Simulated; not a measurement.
# The substitutional impurity Na_C in C (Fd-3m) at charge +1, part 2 of 2

Wanted: the geometry of Na_C at charge +1 in C (Fd-3m), and the states that it brings. We take a cell of 128 host atoms with 1 C taken out and 1 Na put in.

Plane-wave PAW DFT, PBEsol; relaxation and single points of a defect supercell at fixed charge in a uniform background.

So far: Set-up; Geometry, PBEsol; Geometry.

## (4) Single point

Level of this step: plane-wave PAW DFT, PBEsol; single point of a charged defect supercell on the structure relaxed with PBEsol; PAW set soft_1.

The relaxed structure is kept and the sampling changed to a 2×2×2 shifted mesh. This run also reports how far each state near the gap is spread.

The sampling is now a 2×2×2 shifted mesh.

qp1.point/input.yaml

```yaml
crystal:
  checkpoint: "../qp1.relax_smeared.run"
  host: checkpoint
total_charge: 1
basis:
  ecutwfc: 420
  xc_grid: 2
hamiltonian:
  xc: pbesol
  pseudopotentials: { kind: paw, paw: { folder: soft_1 }, xc_functional: pbe }
kpoints:
  mp_grid: { grid: [2, 2, 2], shift: [0.5, 0.5, 0.5] }
scf:
  occupations: { method: fermi_dirac, width: 0.01 }
  max_iter: 100
output:
  forces: true
  eigenvalues: true
  charged_corrections:
    epsilon: 5.87
    static_epsilon: 5.87
    defect_position: [0.5, 0.5, 0.5]
  eigenstates: { localisation: true }
  populations: true
  band_densities: [{ bands: [v1, v1] }, { bands: [c1, c1] }]
  write_density: true
  write_potential: true
  volumetric_format: npy
checkpoint:
  read: "../qp1.relax_smeared.run"
  write: "../qp1.point.run"
  compress: false
  write_wavefunctions: false
  write_every: 100000
```

On the command line:

```console
dft run input.yaml --threads 4 --pin off --max-ram 15073MiB --backend cpu --events-out ev --progress --plain --runs-dir out
```

Numbers of over 12 decimals in the logs are rounded to 6 here.

The program printed:

```text
[...]
crystal.checkpoint: the structure is that of <dir>, a `relax` run, at its step 13: its result, under pbesol at a charge of 1 e; 128 atoms read, 0 with a starting moment; crystal.structure_sha256 for this input is
[...]
Crystal: 128 atoms, lattice volume = 718.100 Å³
Basis set: ecut = 420 eV, 14163 PW (Γ), exchange–correlation on 144×144×144 points (8 copies of the dense FFT grid, shifted against one another)
Bands: 386, of which v1, the nominal top of the filled ones, is band 258 counted from 1 (257 counted from 0)
Symmetry: 1 space group operations
[...]
k-points: 4 of 8 (time reversal used)
[...]
Stability of the state it starts from, as read at its close in the unpolarized treatment: not read negative (Ritz values of 1 − χ₀K, real part plus size of imaginary part, from 1.2 to 2.2, by its mixing steps under no symmetry)
[...]
SCF iter   7: F=-32804.064185 eV  HF=-32804.064185 eV  |F-HF|=3.36e-8  |Δ(HF+E_count)|=   1.27e-7  Δρ=3.10e-6  dr2=5.66e-8  ethr=1.94e-11  ⟨swp⟩=14.2  Hψ=11670  notcnv=0
SCF 1 converged in 7 iterations: F = -32804.064185 eV  dr2 = 5.66e-8
[...]
SCF converged after 7 iterations
Free energy (F): -32804.064185 eV
[...]
Internal energy: -32804.064178 eV  (E = F + TS)
E sigma→0 (E₀):  -32804.064182 eV
Entropy (-TS):   -0.000007 eV (-0.000 meV/atom)
Fermi energy:    14.809093 eV
[...]
--- Forces (eV/Å), atoms counted from 1 ---
  atom   1  C      0.03932686     0.02997852     0.03928476
  atom   2  C     -0.03110232    -0.04170219    -0.03118850
  [... 51 atoms left out ...]
  atom  54  C     -0.05164772     0.06911993     0.29592482
  [... 22 atoms left out ...]
  atom  77  C      0.04115412     0.08413166     0.04118135
  atom  78  C     -0.28137801    -0.21309608    -0.28240023
  atom  79  C      0.07921493    -0.09122614     0.02576480
  [... 4 atoms left out ...]
  atom  84  C      0.28154624     0.05744374    -0.03833125
  atom  85  Na     0.04336604     0.41574926     0.01627683
  atom  86  C      0.34873430    -0.29194986     0.34738878
  [... 6 atoms left out ...]
  atom  93  C     -0.13214954     0.01685567    -0.13112844
  [... 15 atoms left out ...]
  atom 109  C      0.02652632    -0.09208140     0.07813274
  [... 7 atoms left out ...]
  atom 117  C     -0.24969710    -0.10875618    -0.04697460
  [... 11 atoms left out ...]
  max |Σ_I F_I| component: 1.08e-4 eV/Å
--- Charged-cell corrections in eV (Makov–Payne, q = +1.000 e, ε = 5.870) ---
[...]
E_corr1          = +0.395605  (monopole, q²α_M/2εL)
[...]
--- Band table (eV) ---
[...]
[... further k-points left out ...]
--- Löwdin populations: 128 sites ---
  site symbol       q [e]
     0      C      3.9823
     1      C      3.9815
  [... 51 atoms left out ...]
    53      C      4.1015
  [... 22 atoms left out ...]
    76      C      3.9885
    77      C      4.1463
    78      C      3.9767
  [... 4 atoms left out ...]
    83      C      4.1013
    84     Na      8.2063
    85      C      4.1638
  [... 6 atoms left out ...]
    92      C      3.9871
  [... 15 atoms left out ...]
   108      C      3.9767
  [... 7 atoms left out ...]
   116      C      3.9764
  [... 11 atoms left out ...]
  spilling = 0.003304 (of n_electrons = 516.000000)
--- Band densities, each state counted as filled ---
  window                                       electrons  max residual (eV)  cut levels
  bands: [v1, v1]                               2.000000             2.3e-9           0
  bands: [c1, c1]                               2.000000             4.2e-4           0
```

Elapsed: 1.9 min, on 4 threads of Arm Neoverse V2, shared host; peak memory 4.9 GiB.

In the SCF lines HF is the Harris–Foulkes energy and dr2 the Hartree energy of the density residual, in eV; the loop may stop once dr2 is under the threshold and the program's other checks hold. Hψ counts applications of the Hamiltonian.

Under PBEsol at a 2×2×2 shifted mesh the largest force component on this structure is 0.42 eV/Å, so it isn't at rest in these settings.

States next to the filling edge at the first k-point, on the run's own zero (eigenstates.tsv). The participation number counts the atoms that a state is spread over, of 128; bands count from 0.

```
spin  band  energy (eV)  occupation  participation  largest share on  share
both   252       12.226        2.00          115.4               C34   0.01
both   253       12.662        2.00          107.1               C86   0.02
both   254       12.937        2.00           15.7               C78   0.15
both   255       13.143        2.00          110.0               C54   0.02
both   256       13.144        2.00          110.1               C84   0.02
both   257       14.712        2.00            7.1               C86   0.35
both   258       14.934        0.00            8.8               C78   0.30
both   259       15.052        0.00            8.5               C84   0.23
both   260       18.052        0.00          103.0               C91   0.02
both   261       18.099        0.00          114.4               C77   0.02
both   262       18.107        0.00          112.2              C128   0.02
```

Under PBEsol at the first k-point of a 2×2×2 shifted mesh, the highest filled state is spread over 7 of 128 atoms, and the lowest empty one, 0.22 eV above it, is spread over 9 of 128 atoms.

Löwdin populations of the atoms near the centre, and their excess over far atoms of the same element, which can also hold differences between inequivalent host sites (the log counts sites from 0):

```
atom  distance from the centre (Å)  electrons  excess
Na85                          0.20      8.206       -
 C86                          1.83      4.164   0.182
 C78                          1.83      4.146   0.165
 C84                          1.98      4.101   0.120
 C54                          1.98      4.101   0.120
 C77                          2.51      3.989   0.007
 C93                          2.52      3.987   0.005
C109                          2.53      3.977  -0.005
```

Smooth density of the highest filled band in the ac plane at fractional y = 0.500, through the centre, with atoms of C and Na within 0.45 Å of it.

Ten steps, logarithmic in the rise over the least value, from '_' (0.00 Å⁻³) to '@' (0.10 Å⁻³), each cell a mean:
```
++==::__________________::==++====::..____..____..::==++
==--::::..______________..::====--::..____________..::==
::::====--..__........__..--====--::..______....____..::
__::++##**==..::------::::==****++::______..::....______
__::++**##**==::====----::==**##**==..____..::::..______
....::====++==--==--::::----==++==--..____......______..
....____..::::::::..____..::----::..____________________
__..____--++==::----::....------====--..________________
....--::::++++--**##**----++####++++++--..::--..........
--::++++==--==--##@@%%**--==##@@@@**====::==**++::::----
++--++****++--::**%%%%**++****%%@@@@++--::==**##++--====
++++--++****++----**##++**@@##**##%%**----==****++--==++
--==--::======----::----++%%@@##--++==::::--======::--==
..............::--::......==**++==--::....----::........
______________::====::__..==**####**--..__::----..______
______________..--====--..--**%%@@%%**::..::==--::______
__________________::====--::--**%%%%**--::--====::______
____________________..::::----::::--::::::----::..______
____________..__________::==++----++++==::==++::________
________________________::==****--==++==::==**++--..____
________________________..--**##**::::::..--**##++--..__
________________________..::==++**==::____::++**++--::..
..______________________..======--::::......::----::----
--..____________________..--++++--..____......__..--==++
```
Columns run along a (10.1 Å), rows up along c (10.1 Å). Atoms in or near the plane, at fractional coordinates: C at (0.00, 0.00), C at (0.00, 0.25), C at (0.00, 0.50), C at (0.00, 0.75), C at (0.25, 0.00), C at (0.25, 0.25), C at (0.24, 0.50), C at (0.25, 0.75), C at (0.50, 0.00), C at (0.50, 0.24), Na at (0.49, 0.49), C at (0.50, 0.75), C at (0.75, 0.00), C at (0.75, 0.25) and more.

Smooth density of the lowest empty band in the ac plane at fractional y = 0.500, through the centre, with atoms of C and Na within 0.45 Å of it.

Ten steps, logarithmic in the rise over the least value, from '_' (0.00 Å⁻³) to '@' (0.14 Å⁻³), each cell a mean:
```
----::__________________..==++==::..______________....::
----::____________________::--==--..__________________..
::::::::..________....__..------::::..________________..
__..--====::__..::::--....==****==::______..::..________
__..--++++==::::--------::==**##**==..____..::::..______
____..----==--::--::::----==++++++--::____........______
....______..........____..----::::..____________________
__..____..--::__::::..__..----::====--..________________
....::....--==::++++==::::++####++++++--__::--......____
::::--==::::--::**##**==::==##@@@@**====..==**==::--::::
==----====--::::==****++--==**%%@@@@++--::++##**==--==--
====----==++==::::==++--++##**++##%%**::--==****++::==++
--==--..::----::....::::==%%##++--++==::--======--::::==
..__..____....__....____..--====--::::....----....____..
________________::--::__..::==++++==::____::==--..______
________________::====::__::==**##**==..__::----::______
__________________::--::....::==****==..::----::..______
__________________________::::::::::..__..::::....______
________________________..====::--==--::..----..________
________________________..--++==::::--::..==++==..______
__________________________::==++==......__--++++--..____
________________________..::----==--..____..====--......
..______________________..====----::....____..::::::----
::..____________________..--====--..__....______..::----
```
Columns run along a (10.1 Å), rows up along c (10.1 Å). Atoms in or near the plane, at fractional coordinates: C at (0.00, 0.00), C at (0.00, 0.25), C at (0.00, 0.50), C at (0.00, 0.75), C at (0.25, 0.00), C at (0.25, 0.25), C at (0.24, 0.50), C at (0.25, 0.75), C at (0.50, 0.00), C at (0.50, 0.24), Na at (0.49, 0.49), C at (0.50, 0.75), C at (0.75, 0.00), C at (0.75, 0.25) and more.

Electrostatic potential energy in the ac plane at fractional y = 0.500, through the centre, with atoms of C and Na within 0.45 Å of it. With pseudopotentials it is smooth inside the atoms' cores, unlike the true potential.

Ten even steps from '_' (-50 eV) to '@' (14 eV), each cell a mean:
```
..::##@@@@%%==..::##@@@@%%==..::##@@@@%%==..::##@@@@%%==
##**%%@@@@@@@@##**%%@@@@@@%%##**%%@@@@@@%%****%%@@@@@@@@
%%####@@@@@@@@@@####@@@@@@@@%%####@@@@@@@@@@####@@@@@@@@
%%**++##@@%%%%%%**++##@@%%%%%%**++##@@%%%%%%**++##@@%%%%
++##****%%++--++##****%%**--++##****%%**==++##****%%**--
__==%%%%%%++____==%%%%%%**..__==%%%%%%++..__==%%%%%%++__
..--##@@@@%%==..--##@@@@%%==..::##@@@@%%==..::##@@@@%%==
##**%%@@@@@@%%####%%@@@@@@@@##**%%@@@@@@@@##**%%@@@@@@%%
%%##%%@@@@@@%%##%%@@@@@@@@@@@@%%##%%@@@@@@@@####@@@@@@@@
%%**++##@@%%%%####%%@@@@@@@@@@%%****%%%%%%%%**++**%%@@%%
++##****%%++--++##%%@@%%++==##@@%%##%%**--++##****##**==
__==%%%%%%++____++%%@@%%::__..**@@@@@@**..__==%%%%%%++..
..--##@@@@%%==..--%%@@@@**..__::%%@@@@%%==..::##@@@@%%==
****%%@@@@@@%%##**%%@@@@@@##==++%%@@@@@@@@##**%%@@@@@@%%
%%##%%@@@@@@@@%%##%%@@@@@@@@@@%%@@@@@@@@@@@@##%%@@@@@@@@
%%**++##@@@@%%%%**++##@@@@@@@@@@%%@@@@@@@@%%**++##@@@@%%
++##****%%**--++##****%%**==**%%####%%**==++##****%%**--
__==%%%%%%++..__==%%%%%%++..__==####%%++..__==%%%%%%++..
..--##@@@@%%==..--##@@@@%%==..::##%%@@%%==..::##@@@@%%==
****%%@@@@@@%%##**%%@@@@@@%%**++%%@@@@@@%%****%%@@@@@@@@
%%####@@@@@@@@%%####@@@@@@@@@@##%%@@@@@@@@@@##%%@@@@@@@@
%%**++##@@@@%%%%**++##@@@@%%%%**++##@@@@%%%%**++##@@@@%%
++##****%%**==++##****%%**==++##****%%**==++##****%%**--
__==%%%%%%++____==%%%%%%++..__==%%%%%%++..__==%%%%%%++__
```
Columns run along a (10.1 Å; values clipped at the 3rd and 97th percentile), rows up along c (10.1 Å). Atoms in or near the plane, at fractional coordinates: C at (0.00, 0.00), C at (0.00, 0.25), C at (0.00, 0.50), C at (0.00, 0.75), C at (0.25, 0.00), C at (0.25, 0.25), C at (0.24, 0.50), C at (0.25, 0.75), C at (0.50, 0.00), C at (0.50, 0.24), Na at (0.49, 0.49), C at (0.50, 0.75), C at (0.75, 0.00), C at (0.75, 0.25) and more.

From the caveats of place-levels on the PBEsol run of this state at a 2×2×2 shifted mesh, each cut to its opening words:

- charge +1: it parts from the run at its places by a charge that spreads by about 1.6 Å along one vector (1.4 Å or more is wide), by its potential at epsilon 5.87, taken [...]

## (5) What came out

```
charge                                                                 : +1
total moment                                                           : none, the run has no spin polarisation
energy gained in the first finished relaxation of this state as set up : 18.71 eV, from the randomly displaced start
largest displacement from the ideal sites                              : 0.43 Å
neighbours of Na85                                                     : C 1.87, C 1.87, C 1.95, C 1.96, C 2.41, C 2.41, C 2.42, C 2.42 Å
move of Na85 off its site                                              : 0.19 Å
highest filled state at the first k-point                              : spread over 7 of 128 atoms
lowest empty state at the first k-point                                : 0.22 eV above it, spread over 9 of 128 atoms
```

**Reading.** At charge +1 the cell relaxes by 18.71 eV from its start (a figure that depends in part on that start) in its first finished relaxation; after the last one (PBEsol) atoms stand up to 0.43 Å from the ideal sites; at the first k-point the highest filled state is spread over 7 of 128 atoms and the lowest empty one lies 0.22 eV above it. place-levels (PBEsol) holds charge +1 at 0 μB (lowest) and 2 μB (0.00 eV over the lowest), and puts (+1/0) at 0.81 eV above the valence top, with a gap of 4.02 eV. The energy fell by 18.709 eV from the randomly displaced start; against the sites as typed, C84 ends farthest off, by 0.43 Å, once the mean shift is taken out. Against a neutral run at the same places, place-levels reads the difference in charge as wide (1.57 Å where it is widest against the cell, wide from 1.42 Å); the carrier so read can be that of either run. Fixed occupations did not converge here, and a width of 0.01 eV did. Keep in mind: PBEsol makes the gap too small and tends to spread out bound carriers; force components of up to 0.42 eV/Å remain in a run at the final settings.

[Logs are printed without paths, hosts, clocks, repeated set-up lines and the standing remarks that a program may print on its own settings, such as how far it seeks lower states.]

[Hosts, paths, dates, database ids (printed as entryN), source tags and the programs' standing remarks are cut or masked in the printed files.]

[A defect's name tells the site on which it was built; relaxed atoms can leave that site.]

[For some hosts the program warned that the k-mesh of the response run may be too coarse for force constants and the static dielectric constant; such warnings are not shown here.]
